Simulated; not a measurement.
**Collinear magnetic orders of LiVSe2**

Wanted: the moments of LiVSe2 and the energy of each order that was tried.

Program: an electronic-structure code. Level of theory: LDA with U = 3.2 eV on V d; plane-wave spin-polarised DFT, collinear, default PAW files, self-consistent single point. Results are calculated unless marked as measured.

## Step 1: The starting structure

Symmetry: P-3m1, No. 164, trigonal system. Conventional cell: a = 3.534 Å, b = 3.534 Å, c = 6.459 Å, α = 90.00°, β = 90.00°, γ = 120.00°. Nearest to Li lie 6 Se at 2.67 Å. Nearest to V lie 6 Se at 2.54 Å. Nearest to Se lie 3 V at 2.54 Å and 3 Li at 2.67 Å. Farther neighbours and most contacts between anions are not listed.

## Step 2: Order 1, typed as ferro +

A self-consistent run from these starting moments shows which magnetic state they lead to.

All moments start parallel, the simplest order.

input.yaml

```yaml
crystal:
  lattice:
    - [3.5342255681, 0.0, 0.0]
    - [-1.767112784, 3.0607291247, 0.0]
    - [0.0, 0.0, 6.459159]
  atoms:
    - { symbol: Li, position: [0.0, 0.0, 0.5] }
    - { symbol: V, position: [0.0, 0.0, 0.0], spin: 2.0 }
    - { symbol: Se, position: [0.33333333, 0.66666667, 0.233269] }
    - { symbol: Se, position: [0.66666667, 0.33333333, 0.766731] }
magnetization:
  spin_polarized: true
kpoints:
  mp_grid: { grid: [10, 10, 6] }
hamiltonian:
  xc: lda
  hubbard: { sites: [{ species: V, l: d, u_eff: 3.2 }] }
scf:
  occupations: { method: fermi_dirac, width: 0.1 }
checkpoint:
  write: ground.run
  compress: false
  write_wavefunctions: false
  write_every: 100000
```

The run is started by

```
$ dft run input.yaml --threads 2 --pin off --max-ram 5120MiB --backend cpu --events-out ev --progress --plain --runs-dir out
```

Numbers of over 12 decimals in the logs are rounded to 6 here.

The log of the run:

```text
Li: projections on atomic orbitals take those of the free atom 1s2 2s1, of charge +0.00 (hamiltonian.pseudopotentials.projection_atoms); the dataset's partial waves leave at most 8.9e-11 of an orbital's norm unspanned inside its sphere
V: projections on atomic orbitals take those of the free atom [Ne] 3s2 3p6 3d3 4s2, of charge +0.00 (hamiltonian.pseudopotentials.projection_atoms); the dataset's partial waves leave at most 5.8e-7 of an orbital's norm unspanned inside its sphere
Se: projections on atomic orbitals take those of the free atom [Ar] 3d10 4s2 4p4, of charge +0.00 (hamiltonian.pseudopotentials.projection_atoms); the dataset's partial waves leave at most 2.3e-6 of an orbital's norm unspanned inside its sphere
Engine: dft, aarch64-unknown-linux-gnu
Pseudopotentials: kind: paw
Pseudopotential: Li, paw, valence charge 3, recommended cutoff 420 eV (normal), Li.paw
Pseudopotential: V, paw, valence charge 13, recommended cutoff 420 eV (normal), V.paw
Pseudopotential: Se, paw, valence charge 16, recommended cutoff 420 eV (normal), Se.paw
Functional definition: SPW92
  exchange = slater_x
  correlation = pw_c
Crystal: 4 atoms, lattice volume = 69.871 Å³
Basis set: ecut = 420 eV, 1335 PW (Γ)
Bands: 30, of which v1, the nominal top of the filled ones, is band 24 counted from 1 (23 counted from 0)
Symmetry: 12 space group operations
Space group: P-3m1 (ITA 164), of the structure as read, at distance tolerance 4.1e-5 Å
Magnetic group: BNS 164.85 (UNI 1315), of the structure as read, at distance tolerance 4.1e-5 Å
k-points: 72 of 600
Non-local potential: Li, projectors of the file, l = 0: 3, l = 1: 2, l = 2: 1
Non-local potential: V, projectors of the file, l = 0: 3, l = 1: 2, l = 2: 3, l = 3: 1
Non-local potential: Se, projectors of the file, l = 0: 2, l = 1: 2, l = 2: 3, l = 3: 1
PAW form: soft (Blöchl's): semilocal exchange-correlation on the pseudo side does not see the compensation charge
PAW frozen core: V, regenerated for the run's functional, and the local potential with it (the file was generated under x = pbe(κ = 0.804, μ = 0.219515), c = pbe(β = 0.066725))
PAW frozen core: Se, regenerated for the run's functional, and the local potential with it (the file was generated under x = pbe(κ = 0.804, μ = 0.219515), c = pbe(β = 0.066725))
PAW one-centre angular grid: Li, 110 points (default); XC on 64 Gauss nodes
PAW one-centre angular grid: V, 590 points (default); XC on 64 Gauss nodes
PAW one-centre angular grid: Se, 590 points (default); XC on 64 Gauss nodes
Initial density: superposition of atomic densities (chi_scale 0.1, normalization cell, long waves kept (reshape's long-wave potential 0.02 eV rms))
Starting moments: Σ|m| = 2 μB on 1 of 4 sites
Initial wavefunctions: pseudopotential atomic-orbital guess
Functional: x = slater, c = lda
SCF iter   1: F=—  HF=-13830.255054 eV  |F-HF|=—  |Δ(HF+E_count)|=         —  Δρ=8.49e-2 (↑8.49e-2 ↓2.99e-2)  dr2=1.37e1  dr2_m=6.62e-1  M=2.355 μB ∫|m|=3.306 μB  β_m=1.00  ethr=3.10e-3  ⟨swp⟩=5.0  Hψ=14823  notcnv=0
preconditioner: auto → Kerker (q_TF=auto, 2.563 Å⁻¹)  [metal: Δε(μ)=0.016 eV  Ē_g=7.920 eV  σ=0.100 eV  W_gap=0.04  n_scr=22 (ndim 8)  ℏωp=18.8 eV  f_vac=0.000  D(μ)=2.11/eV (n_scr^D=22)]
spin=Collinear: Kerker preconditioning applied to the charge; magnetization (m = ρ↑ − ρ↓) channel mixes plain (no charge-response kernel on spin).
SCF iter   2: F=—  HF=-13829.345318 eV  |F-HF|=—  |Δ(HF+E_count)|=   9.10e-1  Δρ=1.78e-2 (↑1.78e-2 ↓1.47e-2)  dr2=3.67e-1  dr2_m=9.86e-2  M=2.024 μB ∫|m|=2.997 μB  β_m=0.30  ethr=3.10e-3  ⟨swp⟩=3.0  Hψ=8596  notcnv=0
SCF iter   3: F=—  HF=-13829.449419 eV  |F-HF|=—  |Δ(HF+E_count)|=   1.04e-1  Δρ=1.18e-2 (↑1.18e-2 ↓1.12e-2)  dr2=2.84e-1  dr2_m=4.11e-2  M=2.040 μB ∫|m|=3.026 μB  β_m=1.00  ethr=7.64e-4  ⟨swp⟩=2.0  Hψ=5462  notcnv=0
SCF iter   4: F=—  HF=-13829.538446 eV  |F-HF|=—  |Δ(HF+E_count)|=   8.90e-2  Δρ=1.21e-2 (↑1.21e-2 ↓3.06e-3)  dr2=2.14e-1  dr2_m=1.79e-2  M=2.008 μB ∫|m|=2.839 μB  β_m=0.30  ethr=5.91e-4  ⟨swp⟩=2.1  Hψ=6934  notcnv=0
SCF iter   5: F=—  HF=-13829.543977 eV  |F-HF|=—  |Δ(HF+E_count)|=   5.53e-3  Δρ=2.54e-3 (↑2.54e-3 ↓1.74e-3)  dr2=1.07e-2  dr2_m=8.27e-4  M=2.032 μB ∫|m|=2.931 μB  β_m=1.00  ethr=4.46e-4  ⟨swp⟩=1.6  Hψ=5336  notcnv=0
SCF iter   6: F=—  HF=-13829.561672 eV  |F-HF|=—  |Δ(HF+E_count)|=   1.77e-2  Δρ=2.63e-3 (↑2.63e-3 ↓9.65e-4)  dr2=9.62e-3  dr2_m=8.09e-4  M=2.055 μB ∫|m|=2.960 μB  β_m=1.00  ethr=2.22e-5  ⟨swp⟩=2.0  Hψ=8330  notcnv=0
SCF iter   7: F=—  HF=-13829.577712 eV  |F-HF|=—  |Δ(HF+E_count)|=   1.60e-2  Δρ=1.79e-3 (↑1.79e-3 ↓1.14e-3)  dr2=8.53e-3  dr2_m=1.60e-4  M=2.063 μB ∫|m|=2.960 μB  β_m=1.00  ethr=2.01e-5  ⟨swp⟩=2.0  Hψ=5231  notcnv=0
SCF iter   8: F=—  HF=-13829.586142 eV  |F-HF|=—  |Δ(HF+E_count)|=   8.43e-3  Δρ=1.15e-3 (↑1.15e-3 ↓3.00e-4)  dr2=4.44e-4  dr2_m=2.84e-4  M=2.059 μB ∫|m|=2.933 μB  β_m=0.30  ethr=1.78e-5  ⟨swp⟩=2.4  Hψ=7666  notcnv=0
Mixer restart at iter 8: flushing history
spin-set hold released at iteration 8 (site moments contracting): the magnetisation degrees of freedom join the quasi-Newton model from the next iteration; the mixer history was flushed
SCF iter   9: F=—  HF=-13829.592581 eV  |F-HF|=—  |Δ(HF+E_count)|=   6.44e-3  Δρ=9.67e-4 (↑9.67e-4 ↓3.28e-4)  dr2=2.15e-4  dr2_m=1.85e-4  M=2.066 μB ∫|m|=2.933 μB  β_m=0.64  ethr=9.25e-7  ⟨swp⟩=2.6  Hψ=7192  notcnv=0
[...]
SCF iter  60: F=—  HF=-13829.713483 eV  |F-HF|=—  |Δ(HF+E_count)|=   1.55e-5  Δρ=4.41e-5 (↑4.41e-5 ↓3.21e-5)  dr2=3.67e-6  dr2_m=3.83e-7  M=2.008 μB ∫|m|=2.367 μB  β_m=0.81  ethr=9.29e-8  ⟨swp⟩=2.2  Hψ=6493  notcnv=0  defer=89
SCF iter  61: F=—  HF=-13829.713479 eV  |F-HF|=—  |Δ(HF+E_count)|=   3.81e-6  Δρ=9.56e-6 (↑8.86e-6 ↓9.56e-6)  dr2=4.05e-7  dr2_m=1.77e-8  M=2.008 μB ∫|m|=2.367 μB  β_m=0.77  ethr=7.64e-9  ⟨swp⟩=2.0  Hψ=7637  notcnv=0  defer=89
SCF iter  62: F=—  HF=-13829.713480 eV  |F-HF|=—  |Δ(HF+E_count)|=   8.63e-8  Δρ=8.22e-6 (↑8.22e-6 ↓2.68e-6)  dr2=6.60e-8  dr2_m=9.51e-9  M=2.008 μB ∫|m|=2.367 μB  β_m=0.89  ethr=8.43e-10  ⟨swp⟩=2.0  Hψ=7627  notcnv=0  defer=89
SCF iter  63: F=—  HF=-13829.713480 eV  |F-HF|=—  |Δ(HF+E_count)|=   1.37e-7  Δρ=2.79e-6 (↑2.79e-6 ↓1.15e-6)  dr2=1.86e-8  dr2_m=7.73e-10  M=2.008 μB ∫|m|=2.367 μB  β_m=0.94  ethr=1.37e-10  ⟨swp⟩=2.1  Hψ=7433  notcnv=0  defer=89
SCF iter  64: F=-13829.713480 eV  HF=-13829.713480 eV  |F-HF|=2.85e-8  |Δ(HF+E_count)|=   1.73e-8  Δρ=3.22e-6 (↑3.22e-6 ↓1.68e-6)  dr2=3.21e-8  dr2_m=4.26e-10  M=2.008 μB ∫|m|=2.367 μB  ethr=3.88e-11  ⟨swp⟩=1.0  Hψ=10641  notcnv=0
SCF 1 converged in 64 iterations: F = -13829.713480 eV  dr2 = 3.21e-8
  greatest PAW one-centre occupation: 1.000 electrons in one spin orbital (limit 2), on the Li atom at site 0 (counted from 0), in its partial waves of l = 0
Symmetry: 4 space group operations
k-points: 172 of 600
Initial density: read from a saved state, or passed on in memory by an earlier SCF of this step, an earlier step, the calling program or the single point that the run made first
Starting moments: Σ|m| = 2 μB on 1 of 4 sites; this step starts from the density that it was given
Initial wavefunctions: those read from a saved state, or passed on in memory by an earlier step or the calling program
iter 1 solved again at ethr=6.69e-11 eV; its pass at ethr=2.08e-6 eV (dr2=3.21e-8 eV) is discarded
SCF iter   1: F=—  HF=-13829.713480 eV  |F-HF|=—  |Δ(HF+E_count)|=         —  Δρ=3.22e-6 (↑3.22e-6 ↓1.68e-6)  dr2=3.21e-8  dr2_m=4.27e-10  M=2.008 μB ∫|m|=2.367 μB  ethr=6.69e-11  ⟨swp⟩=1.0  Hψ=48311  notcnv=0
preconditioner: auto → Kerker (q_TF=auto, 2.563 Å⁻¹)  [metal: Δε(μ)=0.181 eV  Ē_g=8.567 eV  σ=0.100 eV  W_gap=0.42  n_scr=22 (ndim 8)  ℏωp=18.8 eV  f_vac=0.002  D(μ)=0.37/eV (n_scr^D=2)]
spin=Collinear: Kerker preconditioning applied to the charge; magnetization (m = ρ↑ − ρ↓) channel mixes plain (no charge-response kernel on spin).
SCF iter   2: F=—  HF=-13829.713479 eV  |F-HF|=—  |Δ(HF+E_count)|=   3.67e-7  Δρ=3.41e-5 (↑3.41e-5 ↓2.54e-5)  dr2=3.88e-6  dr2_m=6.32e-8  M=2.008 μB ∫|m|=2.367 μB  ethr=2.08e-6  ⟨swp⟩=1.0  Hψ=34920  notcnv=0
SCF iter   3: F=—  HF=-13829.713479 eV  |F-HF|=—  |Δ(HF+E_count)|=   7.46e-8  Δρ=6.49e-6 (↑6.49e-6 ↓6.48e-6)  dr2=3.13e-7  dr2_m=9.06e-9  M=2.008 μB ∫|m|=2.367 μB  ethr=9.70e-9  ⟨swp⟩=1.0  Hψ=22017  notcnv=0
SCF iter   4: F=-13829.713480 eV  HF=-13829.713480 eV  |F-HF|=2.19e-9  |Δ(HF+E_count)|=   2.89e-7  Δρ=1.13e-6 (↑1.13e-6 ↓6.06e-7)  dr2=2.36e-9  dr2_m=7.26e-11  M=2.008 μB ∫|m|=2.367 μB  ethr=2.08e-10  ⟨swp⟩=1.0  Hψ=22016  notcnv=0
an SCF along what the orbitals of the run's state read of its open shells (or to have them read: on a GPU, or by another smearing), with 8 of the crystal's symmetry operations given up (172 k-points in place of 72), reached no lower state that the run goes on to. This is no proof of a minimum
SCF converged after 64 iterations
Magnetization: 2.0082 μB (25.0041 up, 22.9959 down)
Absolute magnetization: 2.3566 μB (∫|ρ↑−ρ↓|, with the PAW one-centre terms)
Spin contamination: 0.0709 ħ² per cell (⟨S²⟩ above its minimum at these occupations)
Per-site moments (μB) at R_I (Å): [(-0.00276411, 1.101601), (1.872614, 1.046303), (-0.063014, 1.046303), (-0.063014, 1.046303)]
Free energy (F): -13829.713480 eV
Harris-Foulkes:  -13829.713480 eV  (|F-HF|=2.85e-8)
Internal energy: -13829.698468 eV  (E = F + TS)
E sigma→0 (E₀):  -13829.705974 eV
Entropy (-TS):   -0.015011 eV (-3.753 meV/atom)
Fermi energy:    9.946493 eV
--- Per-component energies (eV) ---
  E_band       = -1018.825607
  E_kinetic    = 599.338724
  E_local      = -6397.992085  (includes V_loc(G=0)·N_el)
  E_nonlocal   = -1251.176677
  E_hartree    = 3096.530129
  E_xc         = -348.990472
  E_vxc        = -378.131203  (∫ρ·V_xc dr)
  E_hubbard    = 2.033926  (on-site DFT+U / exact-exchange correction)
  E_vhub       = -1.812327  (the Hubbard potential's part of the band-sum identity)
  E_paw        = -4734.110502  (= ΣΔE_a)
  E_vpaw       = 217.882456  (= ΣTr[D̂ρ^β])
  E_aug_tail   = -0.001075  (compensation charges beyond the density's cutoff)
  E_ewald      = -4800.111312
  E_core_change = 4.780874  (= ΣΔE_core)
  E_smearing   = -0.015011  (= −TS)
  E_closure    = -0.000000  (closes the sum)
  Σ components = -13829.713480   (vs F -13829.713480, Δ=0.00e0)
Occupation matrices written to <dir>
```

Wall time 2.5 min (2 threads of Arm Neoverse V1, shared host); peak memory 2.1 GiB; 4.8 min of CPU time.

Site moment by atom:

| atom | site moment (μB) |
| --- | --- |
| Li1 | 0.00 |
| V2 | 1.87 |
| Se3 | -0.06 |
| Se4 | -0.06 |

The run ends ferromagnetic, with moments up to 1.87 μB.

## Step 3: Start 2: antiferro q=(0,1/2,0) +−

Wavevectors q are in fractions of the reciprocal vectors of the first cell as typed.

Opposed moments come next; the k mesh has the same density, so that energies compare.

To compare like with like, the orbital state of the lowest run so far is carried over.

This order needs a doubled cell of 8 atoms.

input.yaml

```yaml
crystal:
  lattice:
    - [3.5342255681, 0.0, 0.0]
    - [-3.534225568, 6.1214582494, 0.0]
    - [0.0, 0.0, 6.459159]
  atoms:
    - { symbol: Li, position: [0.0, 0.0, 0.5] }
    - { symbol: Li, position: [0.0, 0.5, 0.5] }
    - { symbol: V, position: [0.0, 0.0, 0.0], spin: 2.0 }
    - { symbol: V, position: [0.0, 0.5, 0.0], spin: -2.0 }
    - { symbol: Se, position: [0.33333333, 0.333333335, 0.233269] }
    - { symbol: Se, position: [0.33333333, 0.833333335, 0.233269] }
    - { symbol: Se, position: [0.66666667, 0.166666665, 0.766731] }
    - { symbol: Se, position: [0.66666667, 0.666666665, 0.766731] }
magnetization:
  spin_polarized: true
kpoints:
  mp_grid: { grid: [10, 5, 6] }
hamiltonian:
  xc: lda
  hubbard:
    occupation_matrices:
      a1_more:
        matrix:
          - [0.1801, 0.0, 0.0, 0.0, 0.0]
          - [0.0, 0.6135, 0.0, 0.0, -0.2715]
          - [0.0, 0.0, 0.6135, -0.2715, 0.0]
          - [0.0, 0.0, -0.2715, 0.7647, 0.0]
          - [0.0, -0.2715, 0.0, 0.0, 0.7647]
      a1_less:
        matrix:
          - [0.0807, 0.0, 0.0, 0.0, 0.0]
          - [0.0, 0.2127, 0.0, 0.0, 0.0869]
          - [0.0, 0.0, 0.2127, 0.0869, 0.0]
          - [0.0, 0.0, 0.0869, 0.1161, 0.0]
          - [0.0, 0.0869, 0.0, 0.0, 0.1161]
    sites:
      - { site: 2, l: d, u_eff: 3.2, starting_ns: [{ spin: up, occupation_matrix: a1_more }, { spin: down, occupation_matrix: a1_less }] }
      - { site: 3, l: d, u_eff: 3.2, starting_ns: [{ spin: up, occupation_matrix: a1_less }, { spin: down, occupation_matrix: a1_more }] }
scf:
  occupations: { method: fermi_dirac, width: 0.1 }
  lower_state_search: "off"
checkpoint:
  write: ground.run
  compress: false
  write_wavefunctions: false
  write_every: 100000
```

The log of the run:

```text
[...]
Crystal: 8 atoms, lattice volume = 139.741 Å³
Basis set: ecut = 420 eV, 2691 PW (Γ)
Bands: 60, of which v1, the nominal top of the filled ones, is band 48 counted from 1 (47 counted from 0)
Symmetry: 4 space group operations
[...]
k-points: 96 of 300
[...]
Starting moments: Σ|m| = 4 μB on 2 of 8 sites
Starting magnetic order: antiferromagnet; a translation exchanges its spin sublattices: spin-degenerate at every k-point
[...]
SCF iter   1: F=—  HF=-27661.128016 eV  |F-HF|=—  |Δ(HF+E_count)|=         —  Δρ=5.48e-2 (↑5.48e-2 ↓5.48e-2)  dr2=2.13e1  dr2_m=6.94e-1  M=0.000 μB ∫|m|=5.317 μB  β_m=1.00  ethr=3.10e-3  ⟨swp⟩=5.8  Hψ=18790  notcnv=0  defer=5
[...]
SCF iter   2: F=—  HF=-27659.439861 eV  |F-HF|=—  |Δ(HF+E_count)|=    1.69e0  Δρ=2.19e-2 (↑2.19e-2 ↓2.19e-2)  dr2=7.77e-1  dr2_m=2.62e-1  M=0.000 μB ∫|m|=4.655 μB  β_m=0.30  ethr=3.10e-3  ⟨swp⟩=3.0  Hψ=10722  notcnv=0  defer=121
[...]
spin=Collinear: Resta preconditioning applied to the charge; magnetization (m = ρ↑ − ρ↓) channel mixes plain (no charge-response kernel on spin).
SCF iter   3: F=—  HF=-27659.414902 eV  |F-HF|=—  |Δ(HF+E_count)|=   2.50e-2  Δρ=1.50e-2 (↑1.50e-2 ↓1.50e-2)  dr2=4.31e-1  dr2_m=1.17e-1  M=0.000 μB ∫|m|=4.674 μB  β_m=1.00  ethr=8.10e-4  ⟨swp⟩=2.0  Hψ=6953  notcnv=0  defer=141
[...]
SCF iter  27: F=-27659.446216 eV  HF=-27659.446216 eV  |F-HF|=1.30e-8  |Δ(HF+E_count)|=   8.42e-7  Δρ=2.30e-6 (↑2.30e-6 ↓2.30e-6)  dr2=5.05e-9  dr2_m=3.31e-9  M=0.000 μB ∫|m|=4.605 μB  ethr=2.74e-11  ⟨swp⟩=1.8  Hψ=21043  notcnv=0
SCF 1 converged in 27 iterations: F = -27659.446216 eV  dr2 = 5.05e-9
[...]
SCF converged after 27 iterations
an eigenvalue changed by more than its tolerance at an iteration that met the thresholds in force, so the SCF went on 1 time: the last check found none over its tolerance
Magnetization: 0.0000 μB (48.0000 up, 48.0000 down)
Absolute magnetization: 4.6048 μB (∫|ρ↑−ρ↓|, with the PAW one-centre terms)
[...]
Per-site moments (μB) at R_I (Å): [(0.00214519, 1.101601), (-0.00214519, 1.101601), (1.826542, 1.046303), (-1.826542, 1.046303), (0.024952, 1.046303), (-0.024952, 1.046303), (-0.024952, 1.046303), (0.024952, 1.046303)]
Free energy (F): -27659.446216 eV
[...]
Internal energy: -27659.403495 eV  (E = F + TS)
E sigma→0 (E₀):  -27659.424855 eV
Entropy (-TS):   -0.042720 eV (-5.340 meV/atom)
Fermi energy:    9.839777 eV
[...]
--- Specified on-site occupations, and those of the state reported ---
  electrons in the specified blocks: 7.3496 specified, 7.3674 found
  site 2 (l=d) ↑: largest change of an orbital's occupation 0.2653; electrons 2.9365 specified, 2.9151 found; spectral distance 0.0244
  site 3 (l=d) ↓: largest change of an orbital's occupation 0.2653; electrons 2.9365 specified, 2.9151 found; spectral distance 0.0244
[...]
Occupation matrices written to <dir>
```

Elapsed: 85 s, on 2 threads; peak memory 1.5 GiB; 2.7 min of CPU time.

Site moment by atom:

| atom | site moment (μB) |
| --- | --- |
| Li1 | 0.00 |
| Li2 | 0.00 |
| V3 | 1.83 |
| V4 | -1.83 |
| Se5 | 0.02 |
| Se6 | -0.02 |
| Se7 | -0.02 |
| Se8 | 0.02 |

The run ends antiferromagnetic, with moments up to 1.83 μB, 2.41 meV an atom below the first run in free energy.

## Step 4: Start 3: antiferro q=(0,1/2,1/2) +−

The density is converged from the given moments; the state reached depends on that start.

The shells start from the occupation matrices of the lowest run so far, in the hope that the orders share one orbital state.

The cell is doubled to 8 atoms to hold this order.

This run holds the same structure in another cell (c 6.459 → 7.363 Å, α 90.0 → 61.3°, β 90.0 → 103.9°).

input.yaml

```yaml
crystal:
  lattice:
    - [3.5342255681, 0.0, 0.0]
    - [-3.534225568, 6.1214582494, 0.0]
    - [-1.767112784, 3.0607291247, 6.459159]
  atoms:
    - { symbol: Li, position: [0.0, 0.75, 0.5] }
    - { symbol: Li, position: [0.0, 0.25, 0.5] }
    - { symbol: V, position: [0.0, 0.0, 0.0], spin: 2.0 }
    - { symbol: V, position: [0.0, 0.5, 0.0], spin: -2.0 }
    - { symbol: Se, position: [0.33333333, 0.216698835, 0.233269] }
    - { symbol: Se, position: [0.33333333, 0.716698835, 0.233269] }
    - { symbol: Se, position: [0.66666667, 0.783301165, 0.766731] }
    - { symbol: Se, position: [0.66666667, 0.283301165, 0.766731] }
magnetization:
  spin_polarized: true
kpoints:
  mp_grid: { grid: [10, 10, 10] }
hamiltonian:
  xc: lda
  hubbard:
    occupation_matrices:
      a1_more:
        matrix:
          - [0.2781, 0.0, -0.1264, 0.2112, 0.0]
          - [0.0, 0.6247, 0.0, 0.0, -0.2767]
          - [-0.1264, 0.0, 0.5738, -0.2419, 0.0]
          - [0.2112, 0.0, -0.2419, 0.683, 0.0]
          - [0.0, -0.2767, 0.0, 0.0, 0.7555]
      a1_less:
        matrix:
          - [0.0875, 0.0, -0.0049, -0.0099, 0.0]
          - [0.0, 0.2382, 0.0, 0.0, 0.0922]
          - [-0.0049, 0.0, 0.2099, 0.0827, 0.0]
          - [-0.0099, 0.0, 0.0827, 0.1196, 0.0]
          - [0.0, 0.0922, 0.0, 0.0, 0.1135]
    sites:
      - { site: 2, l: d, u_eff: 3.2, starting_ns: [{ spin: up, occupation_matrix: a1_more }, { spin: down, occupation_matrix: a1_less }] }
      - { site: 3, l: d, u_eff: 3.2, starting_ns: [{ spin: up, occupation_matrix: a1_less }, { spin: down, occupation_matrix: a1_more }] }
scf:
  occupations: { method: fermi_dirac, width: 0.1 }
  lower_state_search: "off"
checkpoint:
  write: ground.run
  compress: false
  write_wavefunctions: false
  write_every: 100000
```

The log of the run:

```text
[...]
Crystal: 8 atoms, lattice volume = 139.741 Å³
Basis set: ecut = 420 eV, 2707 PW (Γ)
Bands: 60, of which v1, the nominal top of the filled ones, is band 48 counted from 1 (47 counted from 0)
Symmetry: 4 space group operations
[...]
k-points: 282 of 1000
[...]
Starting moments: Σ|m| = 4 μB on 2 of 8 sites
[...]
Free energy (F): -27659.445228 eV
[...]
Internal energy: -27659.409989 eV  (E = F + TS)
E sigma→0 (E₀):  -27659.427609 eV
Entropy (-TS):   -0.035239 eV (-4.405 meV/atom)
Fermi energy:    9.878197 eV
[...]
--- Specified on-site occupations, and those of the state reported ---
  electrons in the specified blocks: 7.3676 specified, 7.3588 found
[...]
Occupation matrices written to <dir>
[key lines of the parts left out:]
SCF converged after 21 iterations
Magnetization: 0.0000 μB (48.0000 up, 48.0000 down)
```

Elapsed: 2.8 min, on 2 threads; peak memory 3.2 GiB; 5.6 min of CPU time.

Site moment by atom:

| atom | site moment (μB) |
| --- | --- |
| Li1 | 0.00 |
| Li2 | 0.00 |
| V3 | 1.82 |
| V4 | -1.82 |
| Se5 | 0.03 |
| Se6 | -0.03 |
| Se7 | 0.03 |
| Se8 | -0.03 |

The run ends antiferromagnetic, with moments up to 1.82 μB, 2.28 meV an atom below the first run in free energy.

(Part 1 of 2 ends here.)

[Logs and program files are shortened in this print: banners, set-up blocks, solver, clock and traceback lines can be left out without a mark of their own.]

[Logs are printed without paths, hosts, clocks, repeated set-up lines and the standing remarks that a program may print on its own settings, such as how far it seeks lower states.]

[Hosts, paths, dates, database ids (printed as entryN), source tags and the programs' standing remarks are cut or masked in the printed files.]

[Where a cell is said to come from a database of computed structures, the database is the Materials Project.]
